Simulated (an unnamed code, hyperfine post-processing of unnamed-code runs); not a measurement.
# Where the muon stops in KCaF3

Aim: the sites at which an implanted muon comes to rest in KCaF3, and what a muon-spin experiment would see there. The muon is a hydrogen atom in the runs.

Calculated with the unnamed code; DFT, PBE, plane-wave PAW, PAW set soft_2, spin-polarised where the cell is neutral, scalar-relativistic.

This is a report of a sequence of runs, with most program output left out.

### 1. Starting point

The cell holds 21 atoms: 4 Ca, 4 K, 12 F and 1 H. Cell: a = 7.763 Å, b = 7.763 Å, c = 7.763 Å, α = 70.5°, β = 109.5°, γ = 70.5°. It derives from KCaF3. Nearest the centre at fractional (-0.002, 0.260, 0.253): H21 at 0.00 Å, F9 at 2.17 Å, F17 at 2.19 Å, K8 at 2.22 Å, K5 at 2.26 Å, F18 at 2.29 Å, F11 at 2.31 Å, Ca1 at 3.09 Å. The cell carries charge +1.

### 2. Start at (-0.002, 0.260, 0.253), cell charge +1

The muon is put into a void, 2.17 Å from the nearest atom. The cell has one electron fewer, as for a bare positive muon.

Input file input.yaml:

```yaml
crystal:
  lattice:
    - [-4.481726, 4.481726, -4.481726]
    - [-4.481726, -4.481726, -4.481726]
    - [-4.481726, -4.481726, 4.481726]
  atoms:
    - { symbol: Ca, position: [0.0, 0.5, 0.5] }
    - { symbol: Ca, position: [0.5, 0.5, 0.0] }
    - { symbol: Ca, position: [0.5, 0.0, 0.5] }
    - { symbol: Ca, position: [0.0, 0.0, 0.0] }
    - { symbol: K, position: [0.0, 0.0, 0.5] }
    - { symbol: K, position: [0.5, 0.0, 0.0] }
    - { symbol: K, position: [0.5, 0.5, 0.5] }
    - { symbol: K, position: [0.0, 0.5, 0.0] }
    - { symbol: F, position: [0.75, 0.5, 0.25] }
    - { symbol: F, position: [0.25, 0.5, 0.75] }
    - { symbol: F, position: [0.25, 0.0, 0.25] }
    - { symbol: F, position: [0.75, 0.0, 0.75] }
    - { symbol: F, position: [0.0, 0.25, 0.75] }
    - { symbol: F, position: [0.5, 0.25, 0.25] }
    - { symbol: F, position: [0.5, 0.75, 0.75] }
    - { symbol: F, position: [0.0, 0.75, 0.25] }
    - { symbol: F, position: [0.25, 0.25, 0.5] }
    - { symbol: F, position: [0.75, 0.25, 0.0] }
    - { symbol: F, position: [0.75, 0.75, 0.5] }
    - { symbol: F, position: [0.25, 0.75, 0.0] }
    - { symbol: H, position: [-0.00223, 0.25975, 0.25306] }
total_charge: 1
kpoints:
  mp_grid: { grid: [2, 2, 2] }
scf:
  lower_state_search: "off"
  occupations: { method: fermi_dirac, width: 0.02 }
hamiltonian:
  xc: pbe
output:
  efg:
    contact_densities: true
    quadrupole_moments_barn: { Ca: -0.0408, K: 0.0603 }
  forces: true
# [... lines on directions and stored grids left out ...]
relax:
  f_tol: 0.03
  max_steps: 35
```

The run is started by

```bash
$ dft run input.yaml --threads 2 --pin off --max-ram 5120MiB --backend cpu --events-out ev --progress --plain --runs-dir out
```

The job ended after 2.5 min (2 threads of Arm Neoverse V1, shared host; peak memory 0.83 GiB; 4.8 min of CPU time).

Step by step:

```
step  energy less that of the first step (eV)  largest force component (eV/Å)
   1                                   0.0000                          1.2574
   2                                  -1.2186                          1.3873
   3                                  -2.0230                          1.6851
   4                                  -3.1040                          2.4217
   5                                  -3.8507                          1.9443
   6                                  -4.2320                          1.6861
   7                                  -4.4600                          0.7662
   8                                  -4.5331                          0.2996
   9                                  -4.5845                          0.1692
  10                                  -4.6116                          0.3843
  11                                  -4.7174                          0.2126
  12                                  -4.7714                          0.2250
  13                                  -4.8243                          0.1177
  14                                  -4.8412                          0.0350
  15                                  -4.8381                          0.0905
  16                                  -4.8429                          0.0193
```

Relaxation step 15 was tried and not accepted.

The atoms that moved most (Å):

```
atom      dx      dy      dz  length
 H21  -0.878  -0.478  -0.056   1.002
  F9  -0.078   0.943   0.052   0.947
 F18   0.641   0.013  -0.164   0.662
 F19   0.619  -0.004   0.191   0.648
 F12   0.066   0.480  -0.118   0.499
 F11   0.052  -0.306   0.335   0.457
  K8  -0.254   0.019  -0.335   0.421
  K5  -0.357   0.066   0.205   0.417
```

Final coordinates:

```
Ca K F H
1.0
    -4.48173    4.48173   -4.48173
    -4.48173   -4.48173   -4.48173
    -4.48173   -4.48173    4.48173
Ca K F H
4 4 12 1
Direct
  0.98583 0.52028 0.51143
  0.51228 0.48761 0.00073
  0.50223 0.98987 0.49478
  0.98941 0.00665 0.99450
  0.04715 0.96979 0.56269
  0.49738 0.99796 0.00732
  0.44448 0.54414 0.48033
  0.03044 0.53530 0.99092
  0.86385 0.38900 0.26450
  0.21278 0.55780 0.73183
  0.21008 0.99678 0.28164
  0.79611 0.95969 0.72938
  0.04955 0.22588 0.76706
  0.48559 0.23817 0.22436
  0.50189 0.77285 0.77739
  0.96517 0.75043 0.22813
  0.21405 0.27776 0.44895
  0.68000 0.26686 0.91015
  0.68048 0.72917 0.45229
  0.28660 0.72440 0.04993
  0.04245 0.31936 0.34475
```

Nearest to the muon at the end: F 1.14 Å, F 1.16 Å, Ca 2.36 Å, K 2.65 Å, K 2.66 Å, F 2.70 Å. The second moment of the nuclear dipoles gives a zero-field width Δ of 1.487 μs⁻¹; so close to fluorine the signal oscillates rather than decays.

With ¹⁹F at 1.14 Å and ¹⁹F at 1.16 Å as the nearest spin-1/2 nuclei, the zero-field signal is simulated from their dipoles alone.

Zero field, powder, muon with the nuclei of the cluster table alone, static positions. The muon polarisation, P(t) by time:

time (μs), muon polarisation, P(t) and a bar:
```
      0.0       1.00 ##############################
      0.5       0.56 ################
      1.0       0.14 ##
      1.5       0.47 #############
      2.0       0.68 ###################
      2.5       0.36 #########
      3.0       0.29 #######
      3.5       0.46 ############
      4.0       0.28 ######
      4.5       0.19 ###
      5.0       0.61 #################
      5.5       0.67 ###################
      6.0       0.15 ##
      6.5       0.18 ###
      7.0       0.78 #######################
      7.5       0.73 #####################
      8.0       0.20 ####
      8.5       0.26 ######
      9.0       0.59 #################
      9.5       0.45 ############
     10.0       0.34 ########
     10.5       0.56 ###############
     11.0       0.45 ############
     11.5       0.18 ###
     12.0       0.54 ###############
     12.5       0.94 ############################
     13.0       0.50 ##############
     13.5       0.09 
     14.0       0.50 #############
     14.5       0.77 #######################
     15.0       0.36 #########
```

The relaxation ends 231 meV an atom lower, with a largest force component of 0.019 eV/Å.

### 3. Start at (-0.002, 0.260, 0.253), neutral cell

The muon is put into a void, 2.17 Å from the nearest atom. The cell keeps the electron, as for muonium.

Changes to input.yaml since step 2:

```diff
@@ -26,4 +26,5 @@
     - { symbol: F, position: [0.25, 0.75, 0.0] }
-    - { symbol: H, position: [-0.00223, 0.25975, 0.25306] }
-total_charge: 1
+    - { symbol: H, position: [-0.00223, 0.25975, 0.25306], spin: 0.8 }
+magnetization:
+  spin_polarized: true
 kpoints:
```

The job ended after 3.1 min (2 threads; peak memory 1 GiB; 6.1 min of CPU time).

Step by step:

```
step  energy less that of the first step (eV)  largest force component (eV/Å)
   1                                   0.0000                          0.6858
   2                                  -0.2002                          0.2260
   3                                  -0.3542                          0.2596
   4                                  -0.3764                          0.1643
   5                                  -0.4561                          0.0861
   6                                  -0.6073                          0.0680
   7                                  -0.6218                          0.1377
   8                                  -0.6603                          0.0233
   9                                  -0.6603                          0.0233
  10                                  -0.6604                          0.0232
```

The atoms that moved most (Å):

```
atom      dx      dy      dz  length
  K8   0.000  -0.003  -0.631   0.631
 F13  -0.355  -0.368   0.019   0.512
 F14   0.372  -0.349   0.019   0.511
 F15  -0.347   0.370   0.019   0.508
 F16   0.364   0.352   0.019   0.506
 F17  -0.143  -0.003   0.485   0.506
  F9  -0.001  -0.146   0.480   0.502
 F11  -0.001   0.141   0.474   0.495
```

The relaxed structure:

```xyz
21
Lattice="-4.4817 4.4817 -4.4817 -4.4817 -4.4817 -4.4817 -4.4817 -4.4817 4.4817" Properties=species:S:1:pos:R:3 pbc="T T T"
Ca   -4.4561   -4.4560    0.0117
Ca   -4.5111    0.0226   -4.4677
Ca   -4.4571   -0.0315    0.0125
Ca   -0.0286   -0.0285    0.0149
K    -2.2445   -2.2451    2.3546
K    -2.2478    2.2210   -2.1802
K    -6.7666   -2.2461   -2.1804
K    -2.2404   -2.2437   -2.8720
F    -6.7240   -0.1461   -4.0013
F    -6.7235   -4.5280   -0.3385
F    -2.2423    0.1415    0.4741
F    -6.7237    0.0424   -0.3422
F    -4.8371   -4.8498    2.2596
F    -4.1097   -0.3495   -2.2221
F    -9.3106   -4.1113   -2.2221
F    -4.1178   -4.1302   -2.2221
F    -4.6249   -2.2434    0.4850
F    -4.3386    2.2381   -4.0113
F    -9.0073   -2.2433   -4.8187
F    -4.4359   -2.2435   -4.8257
H    -2.2569   -2.2500   -0.3001
```

Nearest to the muon at the end: F 2.49 Å, F 2.50 Å, F 2.51 Å, F 2.52 Å, K 2.57 Å, K 2.65 Å. The cell keeps 1.00 μB; muon coupling A_iso 4572 MHz.

### 4. Start at (0.663, 0.575, 0.076), cell charge +1

The muon is put 1.10 Å from its nearest atom, a rough guess at a bonding site. The cell has one electron fewer, as for a bare positive muon.

Changes to input.yaml since step 3:

```diff
@@ -26,5 +26,4 @@
     - { symbol: F, position: [0.25, 0.75, 0.0] }
-    - { symbol: H, position: [-0.00223, 0.25975, 0.25306], spin: 0.8 }
-magnetization:
-  spin_polarized: true
+    - { symbol: H, position: [0.66322, 0.5745, 0.07645] }
+total_charge: 1
 kpoints:
@@ -41,3 +40,2 @@
   forces: true
-# [... lines on directions and stored grids left out ...]
 relax:
```

Wall time 86 s (2 threads); peak memory 0.83 GiB.

Relaxation path:

```
step  energy less that of the first step (eV)  largest force component (eV/Å)
   1                                   0.0000                          6.6413
   2                                  -1.9990                          2.9727
   3                                  -2.7545                          1.2787
   4                                  -3.0608                          1.2015
   5                                  -3.2407                          1.1158
   6                                  -3.3006                          0.2730
   7                                  -3.3830                          0.1486
   8                                  -3.4438                          0.2033
   9                                  -3.4812                          0.3705
  10                                  -3.5566                          0.0690
  11                                  -3.5727                          0.0291
```

The atoms that moved most (Å):

```
atom      dx      dy      dz  length
 F15  -0.911   0.049   0.144   0.923
 F12   0.024  -0.072  -0.625   0.629
 F10   0.041   0.087  -0.583   0.591
 H21  -0.248  -0.074  -0.516   0.577
 F13  -0.483  -0.082   0.009   0.490
  K8  -0.040   0.220   0.435   0.489
  K6  -0.003  -0.297   0.350   0.459
 F14   0.404  -0.117   0.087   0.429
```

Nearest to the muon at the end: F 1.14 Å, F 1.16 Å, Ca 2.36 Å, K 2.62 Å, K 2.67 Å, F 2.68 Å. The second moment of the nuclear dipoles gives a zero-field width Δ of 1.489 μs⁻¹; so close to fluorine the signal oscillates rather than decays.

### 5. Start at (0.683, 0.640, 0.047), neutral cell

The electron is added to the relaxed positive state, to see whether it binds there.

Input file input.yaml:

```yaml
crystal:
  lattice:
    - [-4.481726, 4.481726, -4.481726]
    - [-4.481726, -4.481726, -4.481726]
    - [-4.481726, -4.481726, 4.481726]
  atoms:
    - { symbol: Ca, position: [0.0061081255, 0.4966154952, 0.5080185517] }
    - { symbol: Ca, position: [0.4735439469, 0.4812967029, -0.0111040346] }
    - { symbol: Ca, position: [0.509613866, -0.0090584373, 0.5173075622] }
    - { symbol: Ca, position: [-0.0103019692, -0.0017843343, -0.0086247201] }
    - { symbol: K, position: [-0.009218041, -0.0096418428, 0.4831306255] }
    - { symbol: K, position: [0.4671609774, -0.0058828822, 0.0394139766] }
    - { symbol: K, position: [0.4518909044, 0.5143729521, 0.4525278235] }
    - { symbol: K, position: [0.0289394616, 0.4269578153, 0.0529265773] }
    - { symbol: F, position: [0.7307317703, 0.5288871875, 0.2188817731] }
    - { symbol: F, position: [0.2550736192, 0.5553987509, 0.680283906] }
    - { symbol: F, position: [0.2598197793, -0.0487534679, 0.2937387643] }
    - { symbol: F, position: [0.7393108982, 0.0777044184, 0.6776125415] }
    - { symbol: F, position: [0.0448272927, 0.2581315663, 0.804884093] }
    - { symbol: F, position: [0.441947879, 0.2533123738, 0.2146927367] }
    - { symbol: F, position: [0.6070222492, 0.7285294615, 0.867618662] }
    - { symbol: F, position: [-0.0138047873, 0.7228863573, 0.2128256613] }
    - { symbol: F, position: [0.2327919769, 0.2227750112, 0.5074901744] }
    - { symbol: F, position: [0.7607126983, 0.2317032759, 0.036735624] }
    - { symbol: F, position: [0.7457589458, 0.7582539466, 0.4872128741] }
    - { symbol: F, position: [0.2586949997, 0.7524682302, -0.0057277035] }
    - { symbol: H, position: [0.682595407, 0.6403274194, 0.0466045311], spin: 0.8 }
magnetization:
  spin_polarized: true
kpoints:
  mp_grid: { grid: [2, 2, 2] }
scf:
  lower_state_search: "off"
  occupations: { method: fermi_dirac, width: 0.02 }
hamiltonian:
  xc: pbe
output:
  efg:
    contact_densities: true
    quadrupole_moments_barn: { Ca: -0.0408, K: 0.0603 }
  forces: true
# [... lines on directions and stored grids left out ...]
relax:
  f_tol: 0.03
  max_steps: 35
```

Run time: 6.5 min. Hardware: 2 threads; peak memory 1 GiB.

Relaxation path:

```
step  energy less that of the first step (eV)  largest force component (eV/Å)
   1                                   0.0000                          0.2805
   2                                  -0.1183                          0.3786
   3                                  -0.2176                          0.4290
   4                                  -0.3264                          0.6221
   5                                  -0.4531                          0.3578
   6                                  -0.4955                          0.1603
   7                                  -0.5288                          0.2220
   8                                  -0.5566                          0.1427
   9                                  -0.6011                          0.0965
  10                                  -0.6178                          0.3111
  11                                  -0.6333                          0.1339
  12                                  -0.6515                          0.0922
  13                                  -0.6600                          0.2232
  14                                  -0.6737                          0.0668
  15                                  -0.6765                          0.0810
  16                                  -0.6770                          0.0939
  17                                  -0.6776                          0.0252
  18                                  -0.6776                          0.0252
```

The atoms that moved most (Å):

```
atom      dx      dy      dz  length
 F15  -1.050  -0.243  -0.387   1.145
 F10   0.107  -0.465   0.803   0.934
 F16  -0.556   0.112   0.087   0.574
 F18   0.481   0.047   0.279   0.558
 F11   0.145  -0.324  -0.374   0.515
 F13   0.476  -0.145   0.069   0.503
 H21  -0.357   0.006  -0.240   0.430
 F12   0.113   0.400   0.036   0.418
```

Final coordinates:

```
Ca K F H
1.0
    -4.48173    4.48173   -4.48173
    -4.48173   -4.48173   -4.48173
    -4.48173   -4.48173    4.48173
Ca K F H
4 4 12 1
Direct
  0.99305 0.48918 0.49905
  0.47611 0.48842 0.98254
  0.49885 0.98218 0.50908
  0.97866 0.98242 0.98719
  0.97850 0.97285 0.45991
  0.41998 0.04354 0.00073
  0.48630 0.47615 0.46944
  0.02463 0.44369 0.00743
  0.76599 0.48599 0.21249
  0.19126 0.51770 0.75800
  0.20747 0.02906 0.23583
  0.77138 0.02906 0.66897
  0.97553 0.26658 0.75944
  0.44393 0.26830 0.22957
  0.69711 0.79875 0.94169
  0.06071 0.70068 0.28465
  0.27049 0.21420 0.55164
  0.71228 0.19537 0.01417
  0.70737 0.77222 0.42804
  0.28059 0.75171 0.01698
  0.72304 0.66644 0.05961
```

Nearest to the muon at the end: F 1.02 Å, F 1.34 Å, K 2.65 Å, Ca 2.74 Å, F 2.78 Å, Ca 2.85 Å. The cell keeps 1.00 μB; muon coupling A_iso -0.2150 MHz.

### 6. The sites together

```
start  cell charge  energy above the lowest of this charge (eV)  nearest atoms (Å)  A_iso (MHz)  Δ (μs⁻¹)
    1           +1                                         0.00     F 1.14, F 1.16            -     1.487
    1            0                                         0.00     F 2.49, F 2.50         4572         -
    2           +1                                         0.01     F 1.14, F 1.16            -     1.489
    2            0                                         1.05     F 1.02, F 1.34      -0.2150         -
```

### 7. Results

| Property | Result |
| --- | --- |
| lowest site found, positive muon | F 1.14, F 1.16 Å; Δ 1.487 μs⁻¹ |
| lowest site found, muonium | F 2.49, F 2.50 Å; A_iso 4572 MHz |

In words: The positive muon sits between two fluorines, the F–μ–F state. The lowest neutral state keeps 102 % of free muonium's measured coupling (4463 MHz, which PBE overshoots by a few per cent), a compact atom in a cage. In zero field the polarisation of the positive muon would oscillate slowly, by dipolar coupling to the two nearest spins. Free of nuclear spins, muonium would precess near 14 MHz per mT in a weak transverse field; couplings to neighbouring nuclei split and damp that line. Two starts end with the same nearest neighbours, probably on sites alike in the crystal; the cell's shape and the force tolerance can still part their energies a little. Only a few starting points were tried, so a lower site may exist. The muon is held at rest: its zero-point motion, several tenths of an eV, can reorder sites and changes contact couplings. A charged cell sits in a uniform background, and the muon's images lie only 7.8 Å apart, which can shift site energies by tenths of an eV. Semilocal functionals tend to spread the electron of a neutral centre too far.

[Logs are printed without paths, hosts, clocks, repeated set-up lines and the standing remarks that a program may print on its own settings, such as how far it seeks lower states.]

[Hosts, paths, dates, database ids (printed as entryN), source tags and the programs' standing remarks are cut or masked in the printed files.]
